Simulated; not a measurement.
# Reading EPR parameters

A crystal has the composition MGeO3, where M is a 3d element. A calculation (PBE+U, spin-orbit coupling in second variation) gives:

- S: 5/2
- g, averaged over the cell's ions: 2.0021 (mean; the three values lie within 0.0002)
- D, with anisotropic exchange: +627 MHz
- moment in its sphere: 4.15 μB

Q: Name the magnetic ion and its oxidation state.

The crystal is MnGeO3, space group R-3. The spin sits on Mn, with 6 O at 2.09 to 2.33 Å round it. With the usual charges of the other elements M must be +2. The high-spin ion of that charge with S = 5/2 in this row is Mn²⁺ high-spin d⁵. Low-spin ions are left aside. The shift from the free-electron value is small, as for a half-filled shell without orbital momentum.

The run (SCF, magnetic anisotropy and fields at the nuclei, PBE+U, spin-polarised, MnGeO3, 10 atoms, k-mesh 4×4×4, cutoff 420 eV) took 1.9 min on 2 threads of Arm Neoverse V2, shared host.

[Hosts, paths, dates, database ids (printed as entryN), source tags and the programs' standing remarks are cut or masked in the printed files.]
